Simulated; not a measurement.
# CdClF (model structure): what the settings do to the optical spectrum, part 2 of 2

Settings are changed, step by step, from a base run on CdClF (model structure). The cell was made here by substitution or stacking, whether or not such a phase is known.

DFT, PBE, plane-wave PAW, default files, scalar-relativistic, independent-particle optical response without local fields.

So far. Step 3 (Spectrum): The most distinct maxima of the absorbance of the free sheet (E ∥ x) lie at 5.75, 6.75, 8.65 and 10.75 eV, the highest at 10.8 eV.  Step 4 (Biaxial strain, x +4.0 %, y +4.0 %): The static polarisability goes from 0.873 to 0.883 Å, the least direct gap goes from 3.27 to 3.04 eV, the onset goes from 3.79 to 3.59 eV and the strongest peak goes from 10.8 to 10.3 eV, at about the same cost.

### Step 5. Sum at the mesh points, 11×12×1

Without k·p interpolation the sum runs over the mesh points alone, as most programs do it; it is cheaper and noisier.

The input, input.yaml:

```yaml
crystal:
  lattice:
    - [4.129653563, 0.0, 0.0]
    - [0.0, 3.8106781288, 0.0]
    - [0.0, 0.0, 28.8805672747]
  atoms:
    - { symbol: Cd, position: [0.0, 0.0, 0.3312740131] }
    - { symbol: Cl, position: [0.5, 0.0, 0.282665985] }
    - { symbol: F, position: [0.0, 0.5, 0.366383065] }
  periodic: [true, true, false]
kpoints:
  mp_grid: { grid: [7, 7, 1] }
scf:
  occupations: { method: fixed }
hamiltonian:
  xc: pbe
  pseudopotentials: { kind: paw }
output:
  optics:
    e_range: [0, 12]
    de: 0.05
    sigma: 0.1
    nscf_kmesh: { grid: [11, 12, 1] }
    kdotp_interpolation: "off"
    bands: { spectra_wanted_up_to: 12 }
```

Started as:

```console
$ dft run input.yaml --threads 4 --pin off --max-ram 8192MiB --backend cpu --events-out ev --progress --plain --runs-dir out
```

Numbers of over 12 decimals in the logs are rounded to 6 here.

Output:

```text
[...]
Crystal: 3 atoms, lattice volume = 454.487 Å³
Basis set: ecut = 420 eV, 8945 PW (Γ)
Bands: 21, of which v1, the nominal top of the filled ones, is band 17 counted from 1 (16 counted from 0)
[...]
k-points: 16 of 49
[...]
SCF 1 converged in 10 iterations: F = -10144.052224 eV  dr2 = 4.17e-12
[...]
SCF converged after 10 iterations
Free energy (F): -10144.052224 eV
[...]
Fermi energy:    -7.701823 eV
[...]
(head of the table of spectra)
# eps_inf(xx yy zz) = 1.379927 1.293241 1.299851
# eps_inf_bands = all
# eps_inf_summed_bands(xx yy zz) = 1.341901 1.251696 1.261381
# eps_inf_completed(xx yy zz) = 1.379927 1.293241 1.299851
# k_sum = mesh_points (output.optics.kdotp_interpolation: off)
# eps_inf_relative_error = 0.0022
# f_sum_n_eff(xx yy zz) = 9.709814 9.386899 9.632840 of n_electrons = 34.000000
# f_sum_n_eff_momentum_only(xx yy zz) = 9.946625 9.499257 9.831814
# n_bands = 51
# n_bands_set_by = photon_energy
# valid_up_to_ev = 16.186649
# evaluated_top_ev = 118.800000
# all_electron_strengths = true
# band_completion = completed
# lanczos_steps = 9
# wanted_up_to_ev = 12.000000
```

Elapsed: 42 s, on 4 threads of Intel Xeon Platinum 8259CL at 2.50GHz (Skylake/Cascade Lake), shared host; peak memory 1.4 GiB; 2.6 min of CPU time.

Numbers from this step:

```
static polarisability along x : 0.8732 Å
least direct gap on the mesh  : 3.268 eV
bands summed                  : 51
spectra valid up to           : 16.19 eV
electrons in the f-sum        : 9.710
```

The sum runs over mesh points 0.14 Å⁻¹ apart with no interpolation, so peaks are partly noise of the mesh and static values carry its error.

The absorbance of the free sheet, E ∥ x has structure finer than the step of the table below, so its rows give means over 0.25 eV, whole bins alone (the curve runs from 0 to 12 eV). Peaks (eV: height): base run 5.750: 4.36, 6.750: 3.63, 8.650: 8.35, 10.750: 9.92; sum at the mesh points, 11×12×1 5.400: 5.55, 5.850: 5.37, 6.950: 4.58, 8.600: 9.46, 9.150: 6.72, 9.600: 6.13, 10.800: 10.2.

The runs together, line E ∥ x. Absorbance of the free sheet, E ∥ x against photon energy; means over each step:

```
photon energy (eV)  base run (%)  sum at the mesh points, 11×12×1 (%)
              3.25        2.3e-4                               2.6e-5
              3.50       0.00332                              0.00500
              3.75         0.432                                0.460
              4.00          2.31                                 2.19
              4.25          2.46                                 2.52
              4.50          2.45                                 2.49
              4.75          2.53                                 2.41
              5.00          2.77                                 2.87
              5.25          3.43                                 3.26
              5.50          3.99                                 4.29
              5.75          4.16                                 3.87
              6.00          3.05                                 3.40
              6.25          2.25                                 1.72
              6.50          2.27                                 2.66
              6.75          3.47                                 3.17
              7.00          3.37                                 3.56
              7.25          3.09                                 2.92
              7.50          2.62                                 2.95
              7.75          2.91                                 2.71
              8.00          5.29                                 5.24
              8.25          6.72                                 6.92
              8.50          8.00                                 7.91
              8.75          7.39                                 7.35
              9.00          5.38                                 5.04
              9.25          4.90                                 5.50
              9.50          5.23                                 4.99
              9.75          4.93                                 4.70
             10.00          4.80                                 4.94
             10.25          5.64                                 5.62
             10.50          6.85                                 7.06
             10.75          8.73                                 8.56
             11.00          6.38                                 6.36
             11.25          5.67                                 5.63
             11.50          4.22                                 4.26
             11.75          4.38                                 4.37
```

The static polarisability stays at 0.873 Å and the least direct gap stays at 3.27 eV, in 66 % of the base run's time.

### Step 6. Runs side by side

Times are for 4 threads of Intel Xeon Platinum 8259CL at 2.50GHz (Skylake/Cascade Lake), shared host. The runs compared:

```
no.                                                run  least direct gap on the mesh (eV)  static polarisability along x (Å)  time  memory (GiB)
  1                                           spectrum                              3.268                             0.8732  63 s           1.8
  2                 biaxial strain, x +4.0 %, y +4.0 %                              3.040                             0.8825  77 s           1.9
  3  sum at the mesh points, 11×12×1 (k not converged)                              3.268                             0.8732  42 s           1.4
```

### Step 7. Results

```
static polarisability along x                         : 0.873 Å
onset (0.5 % absorbance, or the direct gap if higher) : 3.79 eV
strongest absorbance peak                             : 10.8 eV
peak absorbance                                       : 9.92 %
```

In words: The static polarisability moves most in “biaxial strain, x +4.0 %, y +4.0 %” (+1 %). It changes by under 1 % in “sum at the mesh points, 11×12×1”. The absorbance passes 0.5 % only at 3.79 eV, 0.52 eV above the least direct gap: the lowest transitions are weak or forbidden for this polarisation, or few states take part. Across the runs of step 6 the least direct gap on the mesh runs from 3.04 eV (biaxial strain, x +4.0 %, y +4.0 %) to 3.27 eV (spectrum), while the wall time spans a factor of 1.8. Excitons and phonon-assisted transitions are missing, and so are local fields; PBE gaps are as a rule too small, which pulls the onset down and the polarisability up. In the base run ε includes the program's bounded estimate of what the bands above those summed add. In the base run the cell is 28.9 Å high, and the in-plane polarisability is (ε − 1) times that height over 4π; a run in another cell uses its own height.

[Logs are printed without paths, hosts, clocks, repeated set-up lines and the standing remarks that a program may print on its own settings, such as how far it seeks lower states.]

[Hosts, paths, dates, database ids (printed as entryN), source tags and the programs' standing remarks are cut or masked in the printed files.]
